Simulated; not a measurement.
# Charge state −1 of H_Cl in LiCl (Fm-3m)

How does the lattice of LiCl (Fm-3m) respond to H_Cl at charge −1, and which states lie at the filling edge? The model is a cell of 54 host atoms with 1 Cl taken out and 1 H put in.

Main program and level: unnamed code; plane-wave PAW DFT, PBE; relaxation and single points of a defect supercell at fixed charge in a uniform background.

## (1) The starting structure

The cell holds 54 atoms: 27 Li, 26 Cl and 1 H. Its edges and angles: a = 10.923 Å, b = 10.923 Å, c = 10.923 Å, α = 60.0°, β = 60.0°, γ = 60.0°. It derives from LiCl (space group Fm-3m). Nearest the centre at fractional (0.500, 0.500, 0.500): H28 at 0.00 Å, Li51 at 2.57 Å, Li47 at 2.57 Å, Li35 at 2.57 Å, Li29 at 2.57 Å, Li45 at 2.57 Å, Li33 at 2.57 Å, Cl44 at 3.64 Å. The cell carries charge −1.

Structure file:

```xyz
54
Lattice="0.0000 7.7238 7.7238 7.7238 0.0000 7.7238 7.7238 7.7238 0.0000" Properties=species:S:1:pos:R:3 pbc="T T T"
Li    0.0000    0.0000    0.0000
Cl    2.5746    2.5746    2.5746
Li    2.5746    2.5746    0.0000
Cl    5.1492    5.1492    2.5746
Li    5.1492    5.1492    0.0000
Cl    7.7238    7.7238    2.5746
Li    2.5746    0.0000    2.5746
Cl    5.1492    2.5746    5.1492
Li    5.1492    2.5746    2.5746
Cl    7.7238    5.1492    5.1492
Li    7.7238    5.1492    2.5746
Cl   10.2984    7.7238    5.1492
Li    5.1492    0.0000    5.1492
Cl    7.7238    2.5746    7.7238
Li    7.7238    2.5746    5.1492
Cl   10.2984    5.1492    7.7238
Li   10.2984    5.1492    5.1492
Cl   12.8730    7.7238    7.7238
Li    0.0000    2.5746    2.5746
Cl    2.5746    5.1492    5.1492
Li    2.5746    5.1492    2.5746
Cl    5.1492    7.7238    5.1492
Li    5.1492    7.7238    2.5746
Cl    7.7238   10.2984    5.1492
Li    2.5746    2.5746    5.1492
Cl    5.1492    5.1492    7.7238
Li    5.1492    5.1492    5.1492
H     7.7238    7.7238    7.7238
Li    7.7238    7.7238    5.1492
Cl   10.2984   10.2984    7.7238
Li    5.1492    2.5746    7.7238
Cl    7.7238    5.1492   10.2984
Li    7.7238    5.1492    7.7238
Cl   10.2984    7.7238   10.2984
Li   10.2984    7.7238    7.7238
Cl   12.8730   10.2984   10.2984
Li    0.0000    5.1492    5.1492
Cl    2.5746    7.7238    7.7238
Li    2.5746    7.7238    5.1492
Cl    5.1492   10.2984    7.7238
Li    5.1492   10.2984    5.1492
Cl    7.7238   12.8730    7.7238
Li    2.5746    5.1492    7.7238
Cl    5.1492    7.7238   10.2984
Li    5.1492    7.7238    7.7238
Cl    7.7238   10.2984   10.2984
Li    7.7238   10.2984    7.7238
Cl   10.2984   12.8730   10.2984
Li    5.1492    5.1492   10.2984
Cl    7.7238    7.7238   12.8730
Li    7.7238    7.7238   10.2984
Cl   10.2984   10.2984   12.8730
Li   10.2984   10.2984   10.2984
Cl   12.8730   12.8730   12.8730
```

The host's dielectric constants go in as inputs: 3.15 for the electrons alone, 9.35 with the ions, computed on the host (DFPT, PBEsol, on the LDA cell), and a cell off the functional's own equilibrium shifts the ionic part.

The cell's shortest repeat is 10.9 Å.

The run is spin-polarised, with the moment locked to 1 μB.

## (2) Relaxing the atoms, PBE

Each atom starts 0.05 Å or so off its site in a random direction: a symmetric start keeps its symmetry, and would miss off-centre moves and Jahn–Teller distortions. Forces are taken at the zone centre alone. The cell holds 1 electron more than the neutral one, with a uniform background that keeps it neutral on the whole. The electron count is odd, so at least one spin is unpaired; this run locks the moment at 1 μB.

File qm1_M1.relax_smeared/input.yaml:

```yaml
crystal:
  lattice:
    - [0.0, 2.57460719, 2.57460719]
    - [2.57460719, 0.0, 2.57460719]
    - [2.57460719, 2.57460719, 0.0]
  atoms:
    - { symbol: Li, position: [0.0, 0.0, 0.0] }
    - { symbol: Cl, position: [0.5, 0.5, 0.5] }
  supercell: [3, 3, 3]
  defects: [{ substitution: { at: 27, symbol: H } }]
total_charge: -1
basis:
  ecutwfc: 420
  xc_grid: 2
hamiltonian:
  xc: pbe
  pseudopotentials: { kind: paw, paw: { folder: soft_1 } }
kpoints:
  mp_grid: { grid: [1, 1, 1] }
magnetization:
  spin_polarized: true
  initial_magnetization: 1
  spin_locking: { lock_magnetization: hard }
scf:
  occupations: { method: fermi_dirac, width: 0.01 }
  max_iter: 100
output:
  forces: true
  charged_corrections: { epsilon: 3.15, static_epsilon: 9.35 }
relax:
  f_tol: 0.01
  max_steps: 80
  random_displacement: { amplitude: 0.05, seed: 1737 }
checkpoint:
  write: "../qm1_M1.relax_smeared.run"
  compress: false
  write_wavefunctions: true
  write_every: 100000
```

Started as:

```bash
$ dft run input.yaml --threads 4 --pin off --max-ram 7536MiB --backend cpu --events-out ev --progress --plain --runs-dir out
```

Numbers of over 12 decimals in the logs are rounded to 6 here.

The program printed:

```text
[... repeated set-up lines and file paths are left out, and long positions are rounded to six places ...]
Engine: dft, aarch64-unknown-linux-gnu
Pseudopotentials: kind: paw
Pseudopotential: Li, paw, valence charge 3, recommended cutoff 420 eV (normal), soft_1/Li.paw
Pseudopotential: Cl, paw, valence charge 7, recommended cutoff 420 eV (normal), soft_1/Cl.paw
Pseudopotential: H, paw, valence charge 1, recommended cutoff 420 eV (normal), soft_1/H.paw
Functional definition: PBE
  parameter kappa = 0.804
  parameter beta = 0.066725
  exchange = pbe_x(kappa = kappa, mu = beta*pi^2/3)
  correlation = pbe_c(beta = beta)
Crystal: 54 atoms, lattice volume = 921.567 Å³
Basis set: ecut = 420 eV, 18053 PW (Γ), exchange–correlation on 150×150×150 points (8 copies of the dense FFT grid, shifted against one another)
Bands: 187, of which v1, the nominal top of the filled ones, is band 133 counted from 1 (132 counted from 0)
Symmetry: 1 space group operations
k-points: 1
Non-local potential: Li, projectors of the file, l = 0: 3, l = 1: 2, l = 2: 1
Non-local potential: Cl, projectors of the file, l = 0: 2, l = 1: 2, l = 2: 1
Non-local potential: H, projectors of the file, l = 0: 2, l = 1: 1
PAW form: soft (Blöchl's): semilocal exchange-correlation on the pseudo side does not see the compensation charge
PAW one-centre angular grid: Li, 110 points (default); XC on 96 Gauss nodes
PAW one-centre angular grid: Cl, 110 points (default); XC on 64 Gauss nodes
PAW one-centre angular grid: H, 110 points (default); XC on 64 Gauss nodes
Starting moments: Σ|m| = 1 μB on 54 of 54 sites
Initial wavefunctions: pseudopotential atomic-orbital guess
Functional: x = pbe(κ = 0.804, μ = 0.219515), c = pbe(β = 0.066725)
SCF iter   1: F=—  HF=-33696.479025 eV  |F-HF|=—  |Δ(HF+E_count)|=         —  Δρ=1.61e-2 (↑1.38e-2 ↓1.61e-2)  dr2=8.42e0  dr2_m=1.80e-2  M=1.000 μB ∫|m|=1.000 μB  β_m=0.30  ethr=3.10e-3  ⟨swp⟩=7.0  Hψ=1740  notcnv=0  defer=50
preconditioner: auto → Resta (q_TF=auto, 2.217 Å⁻¹)  ε∞=3.5  [insulator: Δε(μ)=0.239 eV  Ē_g=9.669 eV  σ=0.010 eV  W_gap=1.00  n_scr=168 (ndim 8)  ℏωp=15.4 eV  f_vac=0.000  D(μ)=0.00/eV (n_scr^D=0)  ε∞_Penn≈3.5]
spin=Collinear: Resta preconditioning applied to the charge; magnetization (m = ρ↑ − ρ↓) channel mixes plain (no charge-response kernel on spin).
SCF iter   2: F=—  HF=-33695.970818 eV  |F-HF|=—  |Δ(HF+E_count)|=   5.08e-1  Δρ=1.15e-2 (↑9.73e-3 ↓1.15e-2)  dr2=4.20e0  dr2_m=9.22e-3  M=1.000 μB ∫|m|=1.005 μB  β_m=0.65  ethr=3.10e-3  ⟨swp⟩=2.0  Hψ=447  notcnv=0  defer=94
SCF iter   3: F=—  HF=-33695.444910 eV  |F-HF|=—  |Δ(HF+E_count)|=   5.26e-1  Δρ=1.61e-3 (↑1.54e-3 ↓1.61e-3)  dr2=1.08e-1  dr2_m=5.82e-5  M=1.000 μB ∫|m|=1.039 μB  β_m=0.79  ethr=1.59e-3  ⟨swp⟩=4.0  Hψ=904  notcnv=0  defer=94
SCF iter   4: F=—  HF=-33695.472807 eV  |F-HF|=—  |Δ(HF+E_count)|=   2.79e-2  Δρ=4.02e-4 (↑3.85e-4 ↓4.02e-4)  dr2=7.24e-3  dr2_m=6.83e-6  M=1.000 μB ∫|m|=1.045 μB  β_m=0.85  ethr=4.09e-5  ⟨swp⟩=4.5  Hψ=626  notcnv=0  defer=94
SCF iter   5: F=—  HF=-33695.476431 eV  |F-HF|=—  |Δ(HF+E_count)|=   3.62e-3  Δρ=9.35e-5 (↑9.35e-5 ↓9.16e-5)  dr2=2.91e-4  dr2_m=9.47e-7  M=1.000 μB ∫|m|=1.045 μB  β_m=0.92  ethr=2.73e-6  ⟨swp⟩=2.0  Hψ=486  notcnv=0  defer=94
SCF iter   6: F=—  HF=-33695.476668 eV  |F-HF|=—  |Δ(HF+E_count)|=   2.36e-4  Δρ=1.97e-5 (↑1.97e-5 ↓1.92e-5)  dr2=1.64e-5  dr2_m=2.12e-8  M=1.000 μB ∫|m|=1.045 μB  β_m=0.96  ethr=1.10e-7  ⟨swp⟩=2.0  Hψ=491  notcnv=0  defer=94
SCF iter   7: F=-33695.476683 eV  HF=-33695.476682 eV  |F-HF|=2.77e-7  |Δ(HF+E_count)|=   1.49e-5  Δρ=4.64e-6 (↑4.59e-6 ↓4.64e-6)  dr2=1.01e-6  dr2_m=1.01e-9  M=1.000 μB ∫|m|=1.045 μB  ethr=9.43e-10  ⟨swp⟩=5.0  Hψ=1073  notcnv=0
SCF 1 converged in 7 iterations: F = -33695.476683 eV  dr2 = 1.01e-6
  greatest PAW one-centre occupation: 1.000 electrons in one spin orbital (limit 2), on the Li atom at site 32 (counted from 0), in its partial waves of l = 0
relax step   1: F+E_penalty+E_count = -33695.47668271 eV  Δ(F+E_penalty+E_count) = +0.000e0 eV  max|allowed force component| = 2.464e-1 eV/Å  Δτ_max = 0.0000 Å  (7 SCF iters, dr2 threshold 2.50e-6 eV, accepted)
[... the SCF cycles and remarks between the steps are left out from here to the last step ...]
relax step   2: F+E_penalty+E_count = -33695.63124994 eV  Δ(F+E_penalty+E_count) = -1.546e-1 eV  max|allowed force component| = 1.466e-1 eV/Å  Δτ_max = 0.1394 Å  (8 SCF iters, dr2 threshold 3.79e-6 eV, accepted)
relax step   3: F+E_penalty+E_count = -33695.68858887 eV  Δ(F+E_penalty+E_count) = -5.734e-2 eV  max|allowed force component| = 7.445e-2 eV/Å  Δτ_max = 0.0474 Å  (6 SCF iters, dr2 threshold 1.34e-6 eV, accepted)
relax step   4: F+E_penalty+E_count = -33695.72082421 eV  Δ(F+E_penalty+E_count) = -3.224e-2 eV  max|allowed force component| = 2.733e-2 eV/Å  Δτ_max = 0.0662 Å  (7 SCF iters, dr2 threshold 1.43e-6 eV, accepted)
relax step   5: F+E_penalty+E_count = -33695.72222168 eV  Δ(F+E_penalty+E_count) = -1.397e-3 eV  max|allowed force component| = 2.225e-2 eV/Å  Δτ_max = 0.0262 Å  (7 SCF iters, dr2 threshold 1.01e-7 eV, accepted)
relax step   6: F+E_penalty+E_count = -33695.72349308 eV  Δ(F+E_penalty+E_count) = -1.271e-3 eV  max|allowed force component| = 3.320e-2 eV/Å  Δτ_max = 0.0177 Å  (6 SCF iters, accepted)
relax step   7: F+E_penalty+E_count = -33695.73795573 eV  Δ(F+E_penalty+E_count) = -1.446e-2 eV  max|allowed force component| = 1.097e-1 eV/Å  Δτ_max = 0.1950 Å  (7 SCF iters, dr2 threshold 7.31e-7 eV, accepted)
relax step   8: F+E_penalty+E_count = -33695.72147230 eV  Δ(F+E_penalty+E_count) = +1.648e-2 eV  max|allowed force component| = 2.794e-1 eV/Å  Δτ_max = 0.1978 Å  (6 SCF iters, dr2 threshold 1.20e-5 eV, rejected (line search))
relax step   9: F+E_penalty+E_count = -33695.75979913 eV  Δ(F+E_penalty+E_count) = -2.184e-2 eV  max|allowed force component| = 5.680e-2 eV/Å  Δτ_max = 0.0989 Å  (8 SCF iters, accepted)
relax step  10: F+E_penalty+E_count = -33695.78161694 eV  Δ(F+E_penalty+E_count) = -2.182e-2 eV  max|allowed force component| = 9.583e-2 eV/Å  Δτ_max = 0.1000 Å  (6 SCF iters, dr2 threshold 8.64e-7 eV, accepted)
relax step  11: F+E_penalty+E_count = -33695.80944088 eV  Δ(F+E_penalty+E_count) = -2.782e-2 eV  max|allowed force component| = 8.725e-2 eV/Å  Δτ_max = 0.1500 Å  (6 SCF iters, dr2 threshold 2.46e-6 eV, accepted)
relax step  12: F+E_penalty+E_count = -33695.84018345 eV  Δ(F+E_penalty+E_count) = -3.074e-2 eV  max|allowed force component| = 1.947e-1 eV/Å  Δτ_max = 0.1951 Å  (7 SCF iters, dr2 threshold 6.31e-6 eV, accepted)
[...]
relax step  20: F+E_penalty+E_count = -33696.06505481 eV  Δ(F+E_penalty+E_count) = -1.355e-3 eV  max|allowed force component| = 2.334e-2 eV/Å  Δτ_max = 0.0195 Å  (6 SCF iters, dr2 threshold 3.98e-7 eV, accepted)
relax step  21: F+E_penalty+E_count = -33696.07008302 eV  Δ(F+E_penalty+E_count) = -5.028e-3 eV  max|allowed force component| = 2.074e-2 eV/Å  Δτ_max = 0.0952 Å  (7 SCF iters, dr2 threshold 5.25e-7 eV, accepted)
relax step  22: F+E_penalty+E_count = -33696.07793812 eV  Δ(F+E_penalty+E_count) = -7.855e-3 eV  max|allowed force component| = 3.540e-2 eV/Å  Δτ_max = 0.1914 Å  (7 SCF iters, dr2 threshold 3.40e-7 eV, accepted)
relax step  23: F+E_penalty+E_count = -33696.08245073 eV  Δ(F+E_penalty+E_count) = -4.513e-3 eV  max|allowed force component| = 7.454e-2 eV/Å  Δτ_max = 0.1168 Å  (7 SCF iters, dr2 threshold 9.90e-7 eV, accepted)
relax step  24: F+E_penalty+E_count = -33696.09285946 eV  Δ(F+E_penalty+E_count) = -1.041e-2 eV  max|allowed force component| = 9.005e-2 eV/Å  Δτ_max = 0.0816 Å  (6 SCF iters, dr2 threshold 5.56e-6 eV, accepted)
relax step  25: F+E_penalty+E_count = -33696.13226189 eV  Δ(F+E_penalty+E_count) = -3.940e-2 eV  max|allowed force component| = 1.649e-1 eV/Å  Δτ_max = 0.1913 Å  (7 SCF iters, dr2 threshold 8.11e-6 eV, accepted)
relax step  26: F+E_penalty+E_count = -33696.18780485 eV  Δ(F+E_penalty+E_count) = -5.554e-2 eV  max|allowed force component| = 2.030e-1 eV/Å  Δτ_max = 0.1946 Å  (5 SCF iters, dr2 threshold 2.72e-5 eV, accepted)
relax step  27: F+E_penalty+E_count = -33696.23795578 eV  Δ(F+E_penalty+E_count) = -5.015e-2 eV  max|allowed force component| = 1.032e-1 eV/Å  Δτ_max = 0.1947 Å  (5 SCF iters, dr2 threshold 4.12e-5 eV, accepted)
relax step  28: F+E_penalty+E_count = -33696.26098343 eV  Δ(F+E_penalty+E_count) = -2.303e-2 eV  max|allowed force component| = 1.012e-1 eV/Å  Δτ_max = 0.1947 Å  (6 SCF iters, dr2 threshold 2.75e-6 eV, accepted)
relax step  29: F+E_penalty+E_count = -33696.27639481 eV  Δ(F+E_penalty+E_count) = -1.541e-2 eV  max|allowed force component| = 3.394e-2 eV/Å  Δτ_max = 0.0531 Å  (6 SCF iters, dr2 threshold 2.65e-6 eV, accepted)
relax step  30: F+E_penalty+E_count = -33696.27683277 eV  Δ(F+E_penalty+E_count) = -4.380e-4 eV  max|allowed force component| = 5.220e-2 eV/Å  Δτ_max = 0.0423 Å  (6 SCF iters, dr2 threshold 1.30e-7 eV, accepted)
relax step  31: F+E_penalty+E_count = -33696.27781430 eV  Δ(F+E_penalty+E_count) = -9.815e-4 eV  max|allowed force component| = 8.154e-3 eV/Å  Δτ_max = 0.0198 Å  (5 SCF iters, dr2 threshold 3.06e-7 eV, accepted)
iter 1 solved again at ethr=4.08e-11 eV; its pass at ethr=3.10e-3 eV (dr2=1.08e-7 eV) is discarded
SCF iter   1: F=—  HF=-33696.277814 eV  |F-HF|=—  |Δ(HF+E_count)|=         —  Δρ=1.60e-6 (↑1.60e-6 ↓1.59e-6)  dr2=1.08e-7  dr2_m=4.34e-10  M=1.000 μB ∫|m|=1.042 μB  β_m=0.30  ethr=4.08e-11  ⟨swp⟩=1.0  Hψ=1046  notcnv=0  defer=91
SCF iter   2: F=-33696.277814 eV  HF=-33696.277814 eV  |F-HF|=2.11e-8  |Δ(HF+E_count)|=   1.87e-8  Δρ=1.22e-6 (↑1.22e-6 ↓1.21e-6)  dr2=6.73e-8  dr2_m=2.58e-10  M=1.000 μB ∫|m|=1.042 μB  ethr=3.77e-11  ⟨swp⟩=2.0  Hψ=824  notcnv=0
SCF 32 converged in 2 iterations: F = -33696.277814 eV  dr2 = 6.73e-8
relax step  32: F+E_penalty+E_count = -33696.27781431 eV  Δ(F+E_penalty+E_count) = -8.768e-9 eV  max|allowed force component| = 8.154e-3 eV/Å  Δτ_max = 0.0000 Å  (2 SCF iters, accepted)
NSCF: frozen V_eff on 1 k-points
the band table was solved once a step of the walk had ended and its energy, with any forces and stress, was formed, with the checks that follow a solve (2100 applications of the Hamiltonian). They found nothing against the state; [...]
SCF converged after 2 iterations
Magnetization: 1.0000 μB (133.0000 up, 132.0000 down)
Absolute magnetization: 1.0411 μB (∫|ρ↑−ρ↓|, with the PAW one-centre terms)
Spin contamination: 0.0019 ħ² per cell (⟨S²⟩ above its minimum at these occupations)
Per-site moments (μB) at R_I (Å): [(9.571515015437316e-5, 1.017123), (0.000342724, 1.046446), (0.00133831, 1.041531), [... 51 left out ...]
Free energy (F): -33696.277814 eV
Harris-Foulkes:  -33696.277814 eV  (|F-HF|=2.11e-8)
Internal energy: -33696.277814 eV  (E = F + TS)
E sigma→0 (E₀):  -33696.277814 eV
Fermi energy:    6.780635 (↑ 6.995308, ↓ 4.736704) eV
--- Per-component energies (eV) ---
  E_band       = -2834.609507
  E_kinetic    = 4466.064223
  E_local      = -8998.213543  (includes V_loc(G=0)·N_el)
  E_nonlocal   = 281.216827
  E_hartree    = 2682.176704
  E_xc         = -3077.265775
  E_vxc        = -3394.820344  (∫ρ·V_xc dr)
  E_paw        = -17791.729789  (= ΣΔE_a)
  E_vpaw       = -553.218826  (= ΣTr[D̂ρ^β])
  E_aug_tail   = 0.008574  (compensation charges beyond the density's cutoff)
  E_ewald      = -11258.535036
  E_smearing   = -0.000000  (= −TS)
  E_closure    = 0.000000  (closes the sum)
  E_deformation_potential = -11.025717  (in the stress; not in F)
  Σ components = -33696.277814   (vs F -33696.277814, Δ=0.00e0)
--- Forces (eV/Å), atoms counted from 1 ---
  atom   1  Li     0.00017034     0.00001296    -0.00114312
  atom   2  Cl     0.00266064     0.00267307    -0.00092158
  [... 25 atoms left out ...]
  atom  28  H      0.00450213     0.00329052    -0.00814588
  atom  29  Li    -0.00129798    -0.00073201     0.00432702
  atom  30  Cl    -0.00135021    -0.00163032    -0.00152267
  [... 2 atoms left out ...]
  atom  33  Li    -0.00049206     0.00079240     0.00059240
  atom  34  Cl     0.00572336    -0.00719983     0.00144923
  atom  35  Li     0.00006279     0.00399681     0.00182910
  [... 9 atoms left out ...]
  atom  45  Li     0.00100356    -0.00060117     0.00045373
  atom  46  Cl    -0.00752735     0.00488180     0.00064112
  atom  47  Li     0.00366468     0.00084814     0.00168192
  [... 3 atoms left out ...]
  atom  51  Li    -0.00035861    -0.00025315     0.00247257
  [... 3 atoms left out ...]
  max |Σ_I F_I| component: 5.64e-5 eV/Å
--- Charged-cell corrections in eV (Makov–Payne, q = -1.000 e, ε = 9.350) ---
  F (periodic)     = -33696.277814  (uncorrected; the corrections below are reported, never added to it)
  E_corr1          = +0.228546  (monopole, q²α_M/2εL)
  F Makov-Payne    = -33696.049268  (F + E_corr1; no measured alignment; for a localised charge, not one spread in a band: unchecked)
  no potential alignment in this run, which stands beside a crystal: run the host's input off dft write-host-input, and read the two finished runs by dft place-levels (neither reads a slab, a wire or a sheet, whose cell leaves a vacuum)
--- Band table (eV) ---
  k-point 0 ↑: bands = ["-42.3351", "-42.3338", "-42.2729", "-42.2708", [... 179 left out ...] "11.5621", "11.6712", "11.6737", "11.7092"]
  k-point 0 ↓: bands = ["-42.3349", "-42.3337", "-42.2707", "-42.2706", [... 179 left out ...] "11.5727", "11.6852", "11.7138", "11.7309"]
--- Relaxed structure (32 steps of the walk, 30 accepted, 0 SCFs on fresh bases) ---
  F+E_penalty+E_count = -33696.27781431 eV   max|allowed force component| = 8.154e-3 eV/Å
  atoms:
    - { symbol: Li, position: [7.036394879411464e-5, 0.000232, -0.003574] }
    - { symbol: Cl, position: [0.167657, 0.167904, 0.160961] }
    [... 25 atoms left out ...]
    - { symbol: H, position: [0.500060, 0.500098, 0.604513] }
    - { symbol: Li, position: [0.398361, 0.398553, 0.622733] }
    - { symbol: Cl, position: [0.500004, 0.500185, 0.857719] }
    [... 2 atoms left out ...]
    - { symbol: Li, position: [0.338724, 0.661112, 0.321547] }
    - { symbol: Cl, position: [0.498310, 0.825754, 0.499071] }
    - { symbol: Li, position: [0.350012, 0.649951, 0.683200] }
    [... 9 atoms left out ...]
    - { symbol: Li, position: [0.660932, 0.338921, 0.321527] }
    - { symbol: Cl, position: [0.825628, 0.498530, 0.499076] }
    - { symbol: Li, position: [0.649833, 0.350137, 0.683185] }
    [... 3 atoms left out ...]
    - { symbol: Li, position: [0.601231, 0.601394, 0.419660] }
    [... 3 atoms left out ...]
```

It took 2.9 min on 4 threads of Arm Neoverse V2, shared host; peak memory 1.3 GiB; 11 min of CPU time.

Relaxation path (22 of 32):

| step | energy less that of the first step (eV) | largest force component (eV/Å) |
| --- | --- | --- |
| 1 | 0.0000 | 0.2464 |
| 2 | -0.1546 | 0.1466 |
| 4 | -0.2441 | 0.0273 |
| 5 | -0.2455 | 0.0223 |
| 7 | -0.2613 | 0.1097 |
| 8 | -0.2448 | 0.2794 |
| 10 | -0.3049 | 0.0958 |
| 11 | -0.3328 | 0.0873 |
| 13 | -0.4532 | 0.2700 |
| 14 | -0.5347 | 0.1272 |
| 16 | -0.5708 | 0.0640 |
| 17 | -0.5827 | 0.0236 |
| 19 | -0.5870 | 0.0215 |
| 20 | -0.5884 | 0.0233 |
| 22 | -0.6013 | 0.0354 |
| 23 | -0.6058 | 0.0745 |
| 25 | -0.6556 | 0.1649 |
| 26 | -0.7111 | 0.2030 |
| 28 | -0.7843 | 0.1012 |
| 29 | -0.7997 | 0.0339 |
| 31 | -0.8011 | 0.0082 |
| 32 | -0.8011 | 0.0082 |

Relaxation steps 8, 15 were tried and not accepted.

The atoms that moved most (Å, from the sites as typed, ahead of the random displacement, the mean shift of all atoms taken out):

| atom | dx | dy | dz | length |
| --- | --- | --- | --- | --- |
| H28 | 0.806 | 0.807 | 0.001 | 1.140 |
| Li51 | 0.160 | 0.160 | -1.010 | 1.035 |
| Li29 | 0.162 | 0.162 | 1.006 | 1.031 |
| Cl30 | 0.187 | 0.187 | 0.001 | 0.265 |
| Li35 | -0.004 | 0.256 | -0.001 | 0.256 |
| Li47 | 0.255 | -0.003 | -0.001 | 0.255 |
| Li45 | -0.051 | -0.136 | -0.002 | 0.145 |
| Li33 | -0.136 | -0.050 | -0.002 | 0.145 |

The largest force component ends at 0.0082 eV/Å, within the tolerance of 0.01 eV/Å. The energy fell by 0.80 eV, counted from the randomly displaced start.

Neighbours of H28 at the end:

| atom | distance (Å) |
| --- | --- |
| Li51 | 1.811 |
| Li29 | 1.815 |
| Li47 | 1.848 |
| Li35 | 1.849 |
| Cl30 | 2.766 |
| Cl46 | 3.136 |
| Cl34 | 3.136 |
| Cl24 | 3.138 |
| Cl12 | 3.139 |

[end of part 1 of 2]

[Logs are printed without paths, hosts, clocks, repeated set-up lines and the standing remarks that a program may print on its own settings, such as how far it seeks lower states.]

[Hosts, paths, dates, database ids (printed as entryN), source tags and the programs' standing remarks are cut or masked in the printed files.]

[A defect's name tells the site on which it was built; relaxed atoms can leave that site.]

[For some hosts the program warned that the k-mesh of the response run may be too coarse for force constants and the static dielectric constant; such warnings are not shown here.]
